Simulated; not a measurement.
# Collinear magnetic orders of EuMn2Sb2, part 2 of 2

A self-consistent run ends on one state, which hangs on the start. Several orders of EuMn2Sb2 are therefore started and their energies compared.

Plane-wave spin-polarised DFT; first run at PBEsol with U = 6 eV on Eu f; each input names its own settings.

So far, largest site moment (μB): step 2 (order 1, typed as ferro +++) 6.99; step 3 (ferrimagnetic, start moments [7.0, 3.5, -3.5, 0.0, 0.0] μB …) 6.94.

## 4. Run 3 (antiferro q=(0,1/2,1/2) +−+−+−)

Level of this step: PBEsol with U = 6 eV on Eu f; plane-wave spin-polarised DFT, collinear, default PAW files, self-consistent single point.

Wavevectors q are in fractions of the reciprocal vectors of the first cell as typed.

This order needs a doubled cell of 10 atoms.

input.yaml

```yaml
crystal:
  lattice:
    - [4.57, 0.0, 0.0]
    - [-4.57, 7.9154721906, 0.0]
    - [-2.285, 3.9577360953, 7.66]
  atoms:
    - { symbol: Eu, position: [0.0, 0.0, 0.0], spin: 7.0 }
    - { symbol: Eu, position: [0.0, 0.5, 0.0], spin: -7.0 }
    - { symbol: Mn, position: [0.3333333333, 0.0233333333, 0.62], spin: 3.5 }
    - { symbol: Mn, position: [0.3333333333, 0.5233333333, 0.62], spin: -3.5 }
    - { symbol: Mn, position: [0.6666666667, 0.9766666666, 0.38], spin: 3.5 }
    - { symbol: Mn, position: [0.6666666667, 0.4766666666, 0.38], spin: -3.5 }
    - { symbol: Sb, position: [0.3333333333, 0.2033333333, 0.26] }
    - { symbol: Sb, position: [0.3333333333, 0.7033333333, 0.26] }
    - { symbol: Sb, position: [0.6666666667, 0.7966666666, 0.74] }
    - { symbol: Sb, position: [0.6666666667, 0.2966666666, 0.74] }
magnetization:
  spin_polarized: true
kpoints:
  mp_grid: { grid: [12, 6, 12] }
hamiltonian:
  xc: pbesol
  hubbard:
    sites: [{ species: Eu, l: f, u_eff: 6.0 }]
    projectors: ortho-atomic
scf:
  occupations: { method: fermi_dirac, width: 0.15 }
  lower_state_search: "off"
checkpoint:
  write: ground.run
  compress: false
  write_wavefunctions: false
  write_every: 100000
```

Run with:

```console
> dft run input.yaml --threads 8 --pin off --max-ram 15360MiB --backend cpu --events-out ev --progress --plain --runs-dir out
```

Numbers of over 12 decimals in the logs are rounded to 6 here.

The log of the run:

```text
[...]
Crystal: 10 atoms, lattice volume = 277.091 Å³
Basis set: ecut = 420 eV, 5423 PW (Γ)
Bands: 110, of which v1, the nominal top of the filled ones, is band 77 counted from 1 (76 counted from 0)
Symmetry: 4 space group operations
[...]
k-points: 242 of 864
[...]
Starting moments: Σ|m| = 28 μB on 6 of 10 sites
[...]
k-point 0 ↑: bands = [... 73 lower, 8.6888, 9.0059, 9.7304, 9.8302, 9.8389, 10.0273, 10.5535, 10.6487, ... 31 higher]
  k-point 1 ↑: bands = [... 73 lower, 8.6865, 9.0071, 9.5451, 9.8457, 9.9182, 9.9995, 10.5380, 10.6372, ... 31 higher]
  k-point 2 ↑: bands = [... 73 lower, 8.7325, 9.0177, 9.2530, 9.8555, 9.9306, 9.9727, 10.4950, 10.6236, ... 31 higher]
  k-point 241 ↓: bands = [... 73 lower, 8.3208, 8.3569, 8.5121, 8.7248, 9.8437, 9.9831, 10.3929, 10.3934, ... 31 higher]
Occupation matrices written to <dir>
[key lines of the parts left out:]
SCF converged after 20 iterations (17 of them on 110 bands)
Magnetization: 0.0000 μB (77.0000 up, 77.0000 down)
Free energy (F): -58437.230162 eV
Fermi energy:    9.585578 eV
```

The job ended after 3 min (8 threads of Intel Xeon at 2.70GHz, shared host; peak memory 9.9 GiB).

Site moment by atom:

```
atom  site moment (μB)
 Eu1              6.93
 Eu2             -6.93
 Mn3              3.94
 Mn4             -3.94
 Mn5              3.94
 Mn6             -3.94
 Sb7             -0.01
 Sb8              0.01
 Sb9             -0.01
Sb10              0.01
```

The run ends antiferromagnetic, with moments up to 6.93 μB, 42.1 meV an atom below the first run in free energy.

## 5. Run 4 (antiferro q=(0,1/2,1/2) +−−+−+)

The density is converged from the given moments; the state reached depends on that start.

This order needs a doubled cell of 10 atoms.

input.yaml, the sections that differ from step 4:

```yaml
crystal:
  lattice:
    - [4.57, 0.0, 0.0]
    - [-4.57, 7.9154721906, 0.0]
    - [-2.285, 3.9577360953, 7.66]
  atoms:
    - { symbol: Eu, position: [0.0, 0.0, 0.0], spin: 7.0 }
    - { symbol: Eu, position: [0.0, 0.5, 0.0], spin: -7.0 }
    - { symbol: Mn, position: [0.3333333333, 0.0233333333, 0.62], spin: -3.5 }
    - { symbol: Mn, position: [0.3333333333, 0.5233333333, 0.62], spin: 3.5 }
    - { symbol: Mn, position: [0.6666666667, 0.9766666666, 0.38], spin: -3.5 }
    - { symbol: Mn, position: [0.6666666667, 0.4766666666, 0.38], spin: 3.5 }
    - { symbol: Sb, position: [0.3333333333, 0.2033333333, 0.26] }
    - { symbol: Sb, position: [0.3333333333, 0.7033333333, 0.26] }
    - { symbol: Sb, position: [0.6666666667, 0.7966666666, 0.74] }
    - { symbol: Sb, position: [0.6666666667, 0.2966666666, 0.74] }
# magnetization, kpoints, hamiltonian, scf, checkpoint: as in step 4
```

The log of the run:

```text
[...]
Crystal: 10 atoms, lattice volume = 277.091 Å³
Basis set: ecut = 420 eV, 5423 PW (Γ)
Bands: 110, of which v1, the nominal top of the filled ones, is band 77 counted from 1 (76 counted from 0)
Symmetry: 4 space group operations
[...]
k-points: 242 of 864
[...]
Starting moments: Σ|m| = 28 μB on 6 of 10 sites
[...]
k-point 1 ↑: bands = [... 73 lower, 8.6639, 9.0527, 9.5751, 9.8357, 9.9986, 10.0209, 10.5434, 10.6413, ... 31 higher]
  k-point 2 ↑: bands = [... 73 lower, 8.6908, 9.0637, 9.2655, 9.8524, 9.9300, 10.0627, 10.4946, 10.6300, ... 31 higher]
  k-point 241 ↓: bands = [... 73 lower, 8.2796, 8.3004, 8.5080, 8.6873, 9.8698, 9.9683, 10.3444, 10.3904, ... 31 higher]
Occupation matrices written to <dir>
[key lines of the parts left out:]
SCF converged after 20 iterations (17 of them on 110 bands)
Magnetization: 0.0000 μB (77.0000 up, 77.0000 down)
Free energy (F): -58437.288490 eV
Fermi energy:    9.580788 eV
```

It took 2.9 min on 8 threads; peak memory 9.9 GiB; 22 min of CPU time.

The run ends antiferromagnetic, with moments up to 6.95 μB, 47.9 meV an atom below the first run in free energy.

## 6. Run 5 (antiferro q=(0,1/2,0) +−+−+−)

The cell is doubled to 10 atoms to hold this order.

This run holds the same structure in another cell (c 8.920 → 7.660 Å, α 59.2 → 90.0°, β 104.8 → 90.0°).

input.yaml, the sections that differ from step 5:

```yaml
crystal:
  lattice:
    - [4.57, 0.0, 0.0]
    - [-4.57, 7.9154721906, 0.0]
    - [0.0, 0.0, 7.66]
  atoms:
    - { symbol: Eu, position: [0.0, 0.0, 0.0], spin: 7.0 }
    - { symbol: Eu, position: [0.0, 0.5, 0.0], spin: -7.0 }
    - { symbol: Mn, position: [0.3333333333, 0.3333333334, 0.62], spin: 3.5 }
    - { symbol: Mn, position: [0.3333333333, 0.8333333333, 0.62], spin: -3.5 }
    - { symbol: Mn, position: [0.6666666667, 0.1666666666, 0.38], spin: 3.5 }
    - { symbol: Mn, position: [0.6666666667, 0.6666666666, 0.38], spin: -3.5 }
    - { symbol: Sb, position: [0.3333333333, 0.3333333334, 0.26] }
    - { symbol: Sb, position: [0.3333333333, 0.8333333333, 0.26] }
    - { symbol: Sb, position: [0.6666666667, 0.1666666666, 0.74] }
    - { symbol: Sb, position: [0.6666666667, 0.6666666666, 0.74] }
kpoints:
  mp_grid: { grid: [12, 6, 6] }
# magnetization, hamiltonian, scf, checkpoint: as in step 5
```

The log of the run:

```text
[...]
Crystal: 10 atoms, lattice volume = 277.091 Å³
Basis set: ecut = 420 eV, 5429 PW (Γ)
Bands: 110, of which v1, the nominal top of the filled ones, is band 77 counted from 1 (76 counted from 0)
Symmetry: 2 space group operations
[...]
k-points: 134 of 432 (time reversal used)
[...]
Starting moments: Σ|m| = 28 μB on 6 of 10 sites
[...]
k-point 1 ↑: bands = [... 73 lower, 8.8094, 8.8448, 9.1398, 9.7180, 9.9340, 10.1640, 10.4575, 10.5464, ... 31 higher]
  k-point 2 ↑: bands = [... 73 lower, 8.9445, 9.0011, 9.1090, 9.6562, 9.9751, 10.0734, 10.3588, 10.5995, ... 31 higher]
  k-point 133 ↓: bands = [... 73 lower, 8.1884, 8.2637, 8.6175, 8.6724, 9.8473, 9.8668, 10.3893, 10.3935, ... 31 higher]
Occupation matrices written to <dir>
[key lines of the parts left out:]
SCF converged after 25 iterations (22 of them on 110 bands)
Magnetization: -0.0000 μB (77.0000 up, 77.0000 down)
Free energy (F): -58437.249212 eV
Fermi energy:    9.569644 eV
```

The job ended after 7.4 min (8 threads; peak memory 6.8 GiB).

The run ends antiferromagnetic, with moments up to 6.94 μB, 44.0 meV an atom below the first run in free energy.

## 7. Run 6 (antiferro q=(0,0,1/2) +−+−+−)

This order needs a doubled cell of 10 atoms.

This run holds the same structure in another cell (b 9.140 → 4.570 Å, c 7.660 → 15.320 Å).

input.yaml, the sections that differ from step 6:

```yaml
crystal:
  lattice:
    - [4.57, 0.0, 0.0]
    - [-2.285, 3.9577360953, 0.0]
    - [0.0, 0.0, 15.32]
  atoms:
    - { symbol: Eu, position: [0.0, 0.0, 0.0], spin: 7.0 }
    - { symbol: Eu, position: [0.0, 0.0, 0.5], spin: -7.0 }
    - { symbol: Mn, position: [0.3333333333, 0.6666666667, 0.31], spin: 3.5 }
    - { symbol: Mn, position: [0.3333333333, 0.6666666667, 0.81], spin: -3.5 }
    - { symbol: Mn, position: [0.6666666667, 0.3333333333, 0.19], spin: 3.5 }
    - { symbol: Mn, position: [0.6666666667, 0.3333333333, 0.69], spin: -3.5 }
    - { symbol: Sb, position: [0.3333333333, 0.6666666667, 0.13] }
    - { symbol: Sb, position: [0.3333333333, 0.6666666667, 0.63] }
    - { symbol: Sb, position: [0.6666666667, 0.3333333333, 0.37] }
    - { symbol: Sb, position: [0.6666666667, 0.3333333333, 0.87] }
kpoints:
  mp_grid: { grid: [12, 12, 3] }
# magnetization, hamiltonian, scf, checkpoint: as in step 6
```

The log of the run:

```text
[...]
Crystal: 10 atoms, lattice volume = 277.091 Å³
Basis set: ecut = 420 eV, 5457 PW (Γ)
Bands: 110, of which v1, the nominal top of the filled ones, is band 77 counted from 1 (76 counted from 0)
Symmetry: 6 space group operations
[...]
k-points: 50 of 432 (time reversal used)
[...]
Starting moments: Σ|m| = 28 μB on 6 of 10 sites
[...]
k-point 1 ↑: bands = [... 73 lower, 9.6504, 9.6513, 9.9043, 9.9043, 10.2797, 10.2797, 10.6663, 10.7108, ... 31 higher]
  k-point 2 ↑: bands = [... 73 lower, 9.5388, 9.7460, 9.8506, 9.9704, 9.9958, 10.1278, 10.5213, 10.7003, ... 31 higher]
  k-point 49 ↓: bands = [... 73 lower, 7.8840, 8.4864, 8.4955, 8.9140, 9.6064, 9.9134, 10.1169, 10.1605, ... 31 higher]
Occupation matrices written to <dir>
[key lines of the parts left out:]
SCF converged after 21 iterations (18 of them on 110 bands)
Magnetization: 0.0000 μB (77.0000 up, 77.0000 down)
Free energy (F): -58436.826557 eV
Fermi energy:    9.651369 eV
```

Run time: 83 s. Hardware: 8 threads; peak memory 3.1 GiB.

The run ends antiferromagnetic, with moments up to 6.94 μB, 1.70 meV an atom below the first run in free energy.

## 8. Ranking

Lowest of the starts tried; no proof of the ground state. Ranking, by row:

```
                   typed order        final state  order kept  energy over the lowest (meV an atom)  energy (meV a magnetic atom)  largest moment (μB)  net moment (μB a cell)  atoms
                     ferri ++-      ferrimagnetic         yes                                     0                             0                6.941                    7.02      5
antiferro q=(0,1/2,1/2) +--+-+  antiferromagnetic         yes                                 36.61                         61.01                6.954                       0     10
  antiferro q=(0,1/2,0) +-+-+-  antiferromagnetic         yes                                 40.53                         67.56                6.941                       0     10
antiferro q=(0,1/2,1/2) +-+-+-  antiferromagnetic         yes                                 42.44                         70.73                6.927                       0     10
  antiferro q=(0,0,1/2) +-+-+-  antiferromagnetic         yes                                  82.8                           138                6.942                       0     10
                     ferro +++      ferromagnetic         yes                                  84.5                         140.8                6.986                   15.68      5
```

## 9. Check by the couplings

Couplings from a run on the lowest state (constrained moments), the nearest shells, then any above a tenth of the largest J:

```
 pair  distance (Å)  mean J (meV)  range within the shell (meV)
Mn–Mn          3.22         -29.2                             0
Eu–Mn          3.93        0.0974                         0.099
Eu–Eu          4.57         0.165                             0
Mn–Mn          4.57         -5.46                         0.026
Eu–Mn          5.43          1.18                         0.048
Mn–Mn          5.59        -0.808                             0
Eu–Mn          6.03         0.693                         0.056
Mn–Mn          6.39        -0.530                             0
```

With E = −Σ J e·e over ordered pairs, summed pair by pair out to 11.15 Å, the orders cost (meV a magnetic atom):

```
                   typed order  self-consistent  from the couplings
                     ferri ++-              0.0                 0.0
antiferro q=(0,1/2,1/2) +--+-+             61.0                48.5
  antiferro q=(0,1/2,0) +-+-+-             67.6                49.0
antiferro q=(0,1/2,1/2) +-+-+-             70.7                57.4
  antiferro q=(0,0,1/2) +-+-+-            138.0               113.1
                     ferro +++            140.8               116.8
```

## 10. Outcome

| Item | Value |
| --- | --- |
| lowest state found | ferrimagnetic (typed ferri ++−) |
| largest site moment in that state | 6.94 μB |
| net moment a cell in that state | 7.02 μB |
| next state | antiferromagnetic, 61.0 meV a magnetic atom higher |

What this shows: Of the runs that finished, the ferrimagnetic state from the start «ferri ++−» lies lowest, with moments up to 6.94 μB, 61 meV a magnetic atom below the next, an antiferromagnetic state. The moments on Eu and Mn change by no more than 1 % between the orders, so they keep their size. A coupling run on the lowest state with moments reads a negative rotation (-2.5 meV a cell at q = (0.00, 0.00, -0.50) of its cell, a point of a coarse mesh), so another order, collinear or not, may lie lower; for orders in the ranking the self-consistent energies outweigh this reading. The couplings rank the orders as the self-consistent runs do; the largest miss is 24.9 meV, on an order at 138 meV.

What this leaves open: The k meshes of the cells are not all equivalent, which blurs small differences. Only free energies at a smearing of 0.15 eV are compared; with states at the Fermi level the differences shift at zero width. Only 6 distinct end states were reached, which is no proof of the ground state: further patterns and wavevectors are not in the ranking. The cell is a database entry; whether it is the phase that this substance takes at low temperature was not checked, so the results belong to this structure alone. The program's own search for lower states was off in the run that this rests on. The 4f shell is half filled, so it carries no orbital moment to first order.

[Logs and program files are shortened in this print: banners, set-up blocks, solver, clock and traceback lines can be left out without a mark of their own.]

[Logs are printed without paths, hosts, clocks, repeated set-up lines and the standing remarks that a program may print on its own settings, such as how far it seeks lower states.]

[Hosts, paths, dates, database ids (printed as entryN), source tags and the programs' standing remarks are cut or masked in the printed files.]

[Where a cell is said to come from a database of computed structures, the database is the Materials Project.]
